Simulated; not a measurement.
# SiC (F-43m): V_C, q = −2, part 2 of 2

Wanted: the geometry of V_C at charge −2 in SiC (F-43m), and the states that it brings. We take a cell of 54 host atoms with 1 C taken out.

Plane-wave PAW DFT, r2SCAN and PBEsol; relaxation and single points of a defect supercell at fixed charge in a uniform background.

So far. Step 2 (Relaxing the atoms, r2SCAN): Among the atoms that came to bonding distance: Si27–Si44 2.48 Å (from 3.08); Si28–Si44 2.47 Å (from 3.08); Si32–Si44 2.47 Å (from 3.08).

**3. Single point**

Level of this step: plane-wave PAW DFT, r2SCAN; single point of a charged defect supercell on the structure relaxed with r2SCAN; PAW set soft_1.

This run also reports how far each state near the gap is spread.

File qm2.point/input.yaml:

```yaml
crystal:
  checkpoint: "../qm2.relax.run"
  host: checkpoint
total_charge: -2
basis:
  ecutwfc: 500
  xc_grid: 2
hamiltonian:
  xc: r2scan
  pseudopotentials: { kind: paw, paw: { folder: soft_1 } }
kpoints:
  mp_grid: { grid: [2, 2, 2], shift: [0.5, 0.5, 0.5] }
scf:
  occupations: { method: fixed }
  max_iter: 100
output:
  forces: true
  eigenvalues: true
  charged_corrections:
    epsilon: 7.06
    static_epsilon: 10.43
    defect_position: [0.416667, 0.416667, 0.416667]
  eigenstates: { localisation: true }
  populations: true
  band_densities: [{ bands: [v1, v1] }, { bands: [c1, c1] }]
  write_density: true
  write_potential: true
  volumetric_format: npy
checkpoint:
  read: "../qm2.relax.run"
  write: "../qm2.point.run"
  compress: false
  write_wavefunctions: false
  write_every: 100000
```

Command:

```
$ dft run input.yaml --threads 4 --pin off --max-ram 7536MiB --backend cpu --events-out ev --progress --plain --runs-dir out
```

Numbers of over 12 decimals in the logs are rounded to 6 here.

Log:

```text
[...]
crystal.checkpoint: the structure is that of <dir>, a `relax` run, at its step 13: its result, under r2scan at a charge of -2 e; 53 atoms read, 0 with a starting moment; crystal.structure_sha256 for this input is
[...]
Crystal: 53 atoms, lattice volume = 558.142 Å³
Basis set: ecut = 500 eV, 14163 PW (Γ), exchange–correlation on 144×144×144 points (8 copies of the dense FFT grid, shifted against one another)
Bands: 160, of which v1, the nominal top of the filled ones, is band 107 counted from 1 (106 counted from 0)
Symmetry: 1 space group operations
[...]
k-points: 4 of 8 (time reversal used)
[...]
SCF iter   1: F=—  HF=-23786.709315 eV  |F-HF|=—  |Δ(HF+E_count)|=         —  Δρ=1.15e-6  dr2=6.25e-9  dr2_τ=6.21e-10  ethr=9.25e-12  ⟨swp⟩=3.0  Hψ=1496  notcnv=0
[...]
SCF iter   2: F=-23786.709315 eV  HF=-23786.709315 eV  |F-HF|=1.78e-9  |Δ(HF+E_count)|=   2.74e-9  Δρ=7.10e-7  dr2=2.32e-9  dr2_τ=4.44e-11  ethr=2.92e-12  ⟨swp⟩=7.0  Hψ=3094  notcnv=0
SCF 1 converged in 2 iterations: F = -23786.709315 eV  dr2 = 2.32e-9
[...]
SCF converged after 2 iterations
Free energy (F): -23786.709315 eV
[...]
Internal energy: -23786.709315 eV  (E = F + TS)
E sigma→0 (E₀):  -23786.709315 eV
Fermi energy:    11.077775 eV
[...]
--- Forces (eV/Å), atoms counted from 1 ---
  atom   1  Si    -0.00334340     0.00073743    -0.00178052
  atom   2  C      0.00258243    -0.00196502     0.00367342
  [... 7 atoms left out ...]
  atom  10  C     -0.00472019    -0.00422936    -0.00440046
  [... 1 atom left out ...]
  atom  12  C     -0.00398265     0.00177354     0.00407367
  [... 3 atoms left out ...]
  atom  16  C      0.00051073    -0.00804376     0.00572694
  [... 10 atoms left out ...]
  atom  27  Si     0.01274048    -0.01741298     0.00257477
  atom  28  Si     0.00246382    -0.00256365    -0.00636206
  [... 3 atoms left out ...]
  atom  32  Si     0.00244252    -0.00155216    -0.00394527
  [... 6 atoms left out ...]
  atom  39  C      0.00282285     0.00172982    -0.01248451
  [... 3 atoms left out ...]
  atom  43  C      0.00828975     0.01386042     0.00226575
  atom  44  Si    -0.00657110    -0.01216725     0.00307378
  atom  45  C      0.00218994    -0.00305086    -0.00014240
  [... 8 atoms left out ...]
  max |Σ_I F_I| component: 2.99e-3 eV/Å
--- Charged-cell corrections in eV (Makov–Payne, q = -2.000 e, ε = 7.060 of the electrons, 10.430 with the ions) ---
[...]
E_corr1          = +1.430985  (monopole, q²α_M/2εL)
  F Makov-Payne    = n/a  (the rows are of the electrons' constant alone; dft place-levels tells what screens the charge)
[...]
--- Band table (eV) ---
[...]
[... further k-points left out ...]
--- Löwdin populations: 53 sites ---
  site symbol       q [e]
     0     Si      2.9746
     1      C      4.9852
  [... 7 atoms left out ...]
     9      C      4.9451
  [... 1 atom left out ...]
    11      C      4.9437
  [... 3 atoms left out ...]
    15      C      4.9435
  [... 10 atoms left out ...]
    26     Si      3.3917
    27     Si      3.3922
  [... 3 atoms left out ...]
    31     Si      3.3925
  [... 6 atoms left out ...]
    38      C      4.9815
  [... 3 atoms left out ...]
    42      C      4.9818
    43     Si      3.5276
    44      C      4.9824
  [... 8 atoms left out ...]
  spilling = 0.010776 (of n_electrons = 214.000000)
--- Band densities, each state counted as filled ---
  window                                       electrons  max residual (eV)  cut levels
  bands: [v1, v1]                               2.000000             2.3e-9           0
  bands: [c1, c1]                               2.000000             5.1e-5           0
```

It took 30 s on 4 threads of Intel Xeon Platinum 8175M at 2.50GHz (Skylake/Cascade Lake), shared host; peak memory 2.4 GiB; 1.8 min of CPU time.

From eigenstates.tsv, first k-point; energies on the run's zero. The participation number counts the atoms that a state is spread over, of 53; bands count from 0.

```
spin  band  energy (eV)  occupation  participation  largest share on  share
both   101        8.624        2.00           27.3               C45   0.12
both   102        8.734        2.00           23.9               C43   0.10
both   103        8.968        2.00           36.3               C18   0.04
both   104        8.994        2.00           28.4               C39   0.07
both   105       10.593        2.00           11.0              Si27   0.20
both   106       11.078        2.00           11.1              Si32   0.15
both   107       12.032        0.00           48.4              Si28   0.03
both   108       12.034        0.00           46.6              Si27   0.05
both   109       12.181        0.00           48.1               Si1   0.03
both   110       12.573        0.00           29.1              Si44   0.09
both   111       12.769        0.00           50.5              Si32   0.03
```

Under r2SCAN at the first k-point of a 2×2×2 shifted mesh, the highest filled state is spread over 11 of 53 atoms, and the lowest empty one, 0.95 eV above it, is spread over 48 of 53 atoms.

Löwdin populations of the atoms near the centre, and their excess over far atoms of the same element, which can also hold differences between inequivalent host sites (the log counts sites from 0):

```
atom  distance from the centre (Å)  electrons  excess
Si44                          1.25      3.528   0.551
Si32                          1.84      3.392   0.416
Si28                          1.84      3.392   0.416
Si27                          1.84      3.392   0.415
 C16                          3.02      4.944  -0.045
 C12                          3.02      4.944  -0.045
 C10                          3.03      4.945  -0.043
 C45                          3.03      4.982  -0.006
```

Smooth density of the highest filled band in the ac plane at fractional y = 0.417, through the centre, with atoms of C and Si within 0.45 Å of it.

Values in units of 1e-2 Å⁻³, 13 rows by 16 columns, each cell a mean:
```
0.1 0.0 0.0 0.0 0.4 1.1 1.4 0.9 0.2 0.1 0.1 0.4 1.0 1.2 0.8 0.4
0.6 0.3 0.0 0.0 0.2 1.2 1.8 0.7 0.1 0.0 0.1 0.2 0.2 0.2 0.3 0.3
0.7 0.9 0.1 0.1 0.3 0.8 2.8 1.7 0.2 0.0 0.1 0.4 0.5 0.1 0.0 0.1
0.2 0.7 0.6 0.1 0.2 1.1 3.6 2.3 0.4 0.1 0.1 0.6 0.6 0.1 0.0 0.0
0.2 0.3 0.4 0.3 0.8 1.1 1.0 0.9 0.4 0.2 0.1 0.2 0.3 0.1 0.0 0.1
0.2 0.1 0.0 0.2 1.4 4.3 5.7 2.9 0.6 0.1 0.1 0.4 0.4 0.2 0.0 0.1
0.2 0.6 0.2 0.2 0.6 1.4 3.7 5.0 2.6 0.4 0.9 1.0 1.9 0.9 0.3 0.2
1.0 1.2 0.8 0.3 1.6 2.2 1.1 1.7 3.0 0.8 1.9 7.2 3.7 1.5 1.0 0.7
0.7 0.7 0.2 0.2 1.2 4.6 5.8 3.7 3.2 1.8 0.5 2.5 3.2 0.6 0.5 0.6
0.1 0.1 0.1 0.2 0.3 1.1 3.6 4.0 2.5 0.8 0.5 0.4 0.4 0.3 0.1 0.1
0.1 0.1 0.0 0.1 0.3 1.1 1.3 0.7 0.6 0.2 1.8 4.4 1.6 0.2 0.0 0.0
0.1 0.2 0.1 0.0 0.2 0.8 3.1 2.2 0.3 0.1 1.0 5.2 3.5 0.4 0.0 0.0
0.1 0.1 0.0 0.0 0.3 1.4 3.1 1.6 0.4 0.2 0.1 0.8 2.9 1.1 0.3 0.1
```
Columns run along a (9.2 Å), rows up along c (9.2 Å). Atoms in or near the plane, at fractional coordinates: C at (0.08, 0.08), C at (0.09, 0.41), C at (0.09, 0.75), C at (0.42, 0.08), C at (0.42, 0.76), C at (0.74, 0.08), Si at (0.58, 0.36), C at (0.74, 0.42), C at (0.76, 0.75).

Smooth density of the lowest empty band in the ac plane at fractional y = 0.417, through the centre, with atoms of C and Si within 0.45 Å of it.

Ten steps, logarithmic in the rise over the least value, from '_' (0.03 × 1e-2 Å⁻³) to '@' (1.70 × 1e-2 Å⁻³), each cell a mean:
```
**==::----==++++==__::========++**++--::--++**######
**==::::--==++++==....--====++++****==____--++##%%%%
**==------====++==----========++++++==--::--++**####
++==++++==------==++**++============++++==--==++****
++++##%%**==....==**####**==::::::==**####++----====
++**%%@@@@**::..++##%%%%##++::..::++**##%%##==::::--
++##%%@@@@##====++##%%%%##++====++++########**======
****##%%%%**++**########**++++************++++******
**++++++====**%%@@%%**==----++******++==--::==++####
**==--::--++##@@@@@@##++..::==++**++==--::::==++****
++==----==++##%%@@@@%%**==----==++++==::--====++++++
==++**++==++####%%%%%%##**++==--++****++====++++++==
++**%%%%++++**######**######**====##%%####++++++++++
**##%%@@%%==**%%%%##****##%%##++==##%%%%%%**++****++
****##@@@@++**%%@@%%##**######**++++##%%##******####
##++**%%%%****%%@@@@%%##########**++++****++++##%%%%
##**==++******%%@@@@%%############++========++**%%%%
##++--::====++**%%%%%%##****####**++--::--====++**##
++==--::::------++****==--==++++++==::::::--======++
==++++==----::__--++**==::..::----======------------
**####**==--::..==##%%%%**==::::==**##**++++==----==
**######**--::::==**%%@@%%**--::==##%%%%##**++----==
++######**==::::--++######**==::--**%%%%%%##**==--==
++++++**++======::--++****==--======++######********
```
Columns run along a (9.2 Å), rows up along c (9.2 Å). Atoms in or near the plane, at fractional coordinates: C at (0.08, 0.08), C at (0.09, 0.41), C at (0.09, 0.75), C at (0.42, 0.08), C at (0.42, 0.76), C at (0.74, 0.08), Si at (0.58, 0.36), C at (0.74, 0.42), C at (0.76, 0.75).

Electrostatic potential energy in the ac plane at fractional y = 0.417, through the centre, with atoms of C and Si within 0.45 Å of it. With pseudopotentials it is smooth inside the atoms' cores, unlike the true potential.

Ten even steps from '0' (-45 eV) to '9' (13 eV), each cell a mean:
```
47999864358999863468999743
57999986557999985468999975
78999999878999998778999998
88899999877899999878999999
73379999841389999742699999
71027999850048999830069999
84005888873027877861038877
67646886678668854577568754
47899986457999863468999853
56899997557999985468999975
78899999878999998778999998
87899999999999999878999999
73379999999998999622699999
71027999999976679710179999
84105888899974347851158767
68656886679974334897678644
47999986458997434799999743
57999997557999766899999975
78999999878999998999999998
87899999988999999878999999
52379999853589999623699999
50038999840058999710179999
73016877861027877851058767
68657864577457854577578644
```
Columns run along a (9.2 Å; values clipped at the 3rd and 97th percentile), rows up along c (9.2 Å). Atoms in or near the plane, at fractional coordinates: C at (0.08, 0.08), C at (0.09, 0.41), C at (0.09, 0.75), C at (0.42, 0.08), C at (0.42, 0.76), C at (0.74, 0.08), Si at (0.58, 0.36), C at (0.74, 0.42), C at (0.76, 0.75).

**4. Single point, PBEsol**

PBEsol on the same structure is run to see how far the result rests on the functional, though not on the errors that semilocal functionals share. This run also reports how far each state near the gap is spread.

File qm2.pbesol/input.yaml:

```yaml
crystal:
  checkpoint: "../qm2.relax.run"
  host: checkpoint
total_charge: -2
basis:
  ecutwfc: 420
  xc_grid: 2
hamiltonian:
  xc: pbesol
  pseudopotentials: { kind: paw, paw: { folder: soft_1 }, xc_functional: pbe }
kpoints:
  mp_grid: { grid: [2, 2, 2], shift: [0.5, 0.5, 0.5] }
scf:
  occupations: { method: fermi_dirac, width: 0.01 }
  max_iter: 100
output:
  forces: true
  eigenvalues: true
  charged_corrections:
    epsilon: 7.06
    static_epsilon: 10.43
    defect_position: [0.416667, 0.416667, 0.416667]
  eigenstates: { localisation: true }
  populations: true
checkpoint:
  write: "../qm2.pbesol.run"
  compress: false
  write_wavefunctions: false
  write_every: 100000
```

Log:

```text
[...]
Crystal: 53 atoms, lattice volume = 558.142 Å³
Basis set: ecut = 420 eV, 10969 PW (Γ), exchange–correlation on 128×128×128 points (8 copies of the dense FFT grid, shifted against one another)
Bands: 160, of which v1, the nominal top of the filled ones, is band 107 counted from 1 (106 counted from 0)
Symmetry: 1 space group operations
[...]
k-points: 4 of 8 (time reversal used)
[...]
SCF iter   1: F=—  HF=-23215.201174 eV  |F-HF|=—  |Δ(HF+E_count)|=         —  Δρ=1.25e-1  dr2=1.06e2  ethr=3.10e-3  ⟨swp⟩=6.5  Hψ=3076  notcnv=0  defer=88
[...]
SCF iter   9: F=-23181.845641 eV  HF=-23181.845641 eV  |F-HF|=9.72e-9  |Δ(HF+E_count)|=   5.00e-8  Δρ=1.37e-6  dr2=1.94e-8  ethr=4.67e-11  ⟨swp⟩=17.2  Hψ=4977  notcnv=0
SCF 1 converged in 9 iterations: F = -23181.845641 eV  dr2 = 1.94e-8
[...]
SCF converged after 9 iterations
Free energy (F): -23181.845641 eV
[...]
[... 6 atoms left out ...]
  atom  39  C      0.12323585    -0.10265326     0.10586801
  [... 3 atoms left out ...]
  atom  43  C      0.12882511     0.13046978    -0.10206478
  atom  44  Si    -0.34905552     0.31937828     0.33377286
  atom  45  C     -0.11362225    -0.12530290    -0.12227500
  [... 8 atoms left out ...]
  max |Σ_I F_I| component: 3.39e-5 eV/Å
[...]
E_corr1          = +1.430985  (monopole, q²α_M/2εL)
[...]
--- Band table (eV) ---
[...]
[... further k-points left out ...]
--- Löwdin populations: 53 sites ---
  site symbol       q [e]
     0     Si      3.0411
     1      C      4.9262
  [... 7 atoms left out ...]
     9      C      4.8869
  [... 1 atom left out ...]
    11      C      4.8856
  [... 3 atoms left out ...]
    15      C      4.8854
  [... 10 atoms left out ...]
    26     Si      3.4265
    27     Si      3.4265
  [... 3 atoms left out ...]
    31     Si      3.4268
  [... 6 atoms left out ...]
    38      C      4.9205
  [... 3 atoms left out ...]
    42      C      4.9208
    43     Si      3.5620
    44      C      4.9226
  [... 8 atoms left out ...]
  spilling = 0.010234 (of n_electrons = 214.000000)
[key lines of the parts left out:]
Fermi energy:    10.986948 eV
```

Elapsed: 31 s, on 4 threads; peak memory 1.9 GiB; 1.9 min of CPU time.

The column dr2 measures how far the density is from self-consistency, as an energy; F and HF (Harris–Foulkes) agree once it is small.

Under PBEsol at a 2×2×2 shifted mesh the largest force component on this structure is 0.35 eV/Å, so it isn't at rest in these settings.

From the caveats of place-levels on the r2SCAN run of this state at a 2×2×2 shifted mesh, each cut to its opening words:

- charge −2: it parts from the run that its charge is read beside by 2 carriers, of which the mean alone is read, by its potential at epsilon 7.06, taken for that of held [...]
- charge −2: a band-filling correction moves a carrier to the host's band edge, which changes its energy by -0.644 eV
- charge −2: its alignment with the host at atomic sites is doubtful: the mean over the far sites moves by +0.1242 eV from their farther parts to their nearer, more than [...]

**5. Outcome**

- charge: −2
- total moment: none, the run has no spin polarisation
- energy gained in the first finished relaxation of this state as set up: 2.10 eV, from the randomly displaced start
- largest displacement from the ideal sites (r2SCAN): 0.64 Å
- atoms nearest to the centre (r2SCAN): Si 1.25, Si 1.84, Si 1.84, Si 1.84, C 3.02, C 3.02, C 3.03, C 3.03, C 3.04, C 3.04 Å
- highest filled state at the first k-point (r2SCAN, 2×2×2 shifted mesh): spread over 11 of 53 atoms
- lowest empty state at the first k-point (r2SCAN, 2×2×2 shifted mesh): 0.95 eV above it, spread over 48 of 53 atoms
- states at the filling edge (PBEsol, 2×2×2 shifted mesh): filled in part

At charge −2 the cell relaxes by 2.10 eV from its start (a figure that depends in part on that start) in its first finished relaxation; after the last one (r2SCAN) atoms stand up to 0.64 Å from the ideal sites; at the first k-point (r2SCAN, 2×2×2 shifted mesh) the highest filled state is spread over 11 of 53 atoms and the lowest empty one lies 0.95 eV above it. place-levels (r2SCAN) holds charge −2 at 0 μB (lowest) and 2 μB (0.18 eV over the lowest), and puts (0/−2) at 2.16 eV (with band filling) above the valence top, with a gap of 1.71 eV. The energy fell by 2.100 eV from the randomly displaced start; against the sites as typed, Si44 ends farthest off, by 0.64 Å, once the mean shift is taken out. Against a neutral run at the same places, place-levels reads the difference in charge as narrow (1.30 Å where it is widest against the cell, wide from 1.31 Å); the carrier so read can be that of either run. Under r2SCAN at a 2×2×2 shifted mesh, the place-levels run that reads this state adds a band-filling term of -0.64 eV, which it does where it finds carriers beyond a band edge of the host. Under PBEsol at a 2×2×2 shifted mesh, some levels at the filling edge are filled in part, under a smearing of 0.01 eV. Under PBEsol at a 2×2×2 shifted mesh, the place-levels run that reads this state adds a band-filling term of -1.21 eV, which it does where it finds carriers beyond a band edge of the host. What this leaves open (r2SCAN results): r2SCAN makes the gap too small and tends to spread out bound carriers.

[Logs are printed without paths, hosts, clocks, repeated set-up lines and the standing remarks that a program may print on its own settings, such as how far it seeks lower states.]

[Hosts, paths, dates, database ids (printed as entryN), source tags and the programs' standing remarks are cut or masked in the printed files.]

[A defect's name tells the site on which it was built; relaxed atoms can leave that site.]

[For some hosts the program warned that the k-mesh of the response run may be too coarse for force constants and the static dielectric constant; such warnings are not shown here.]
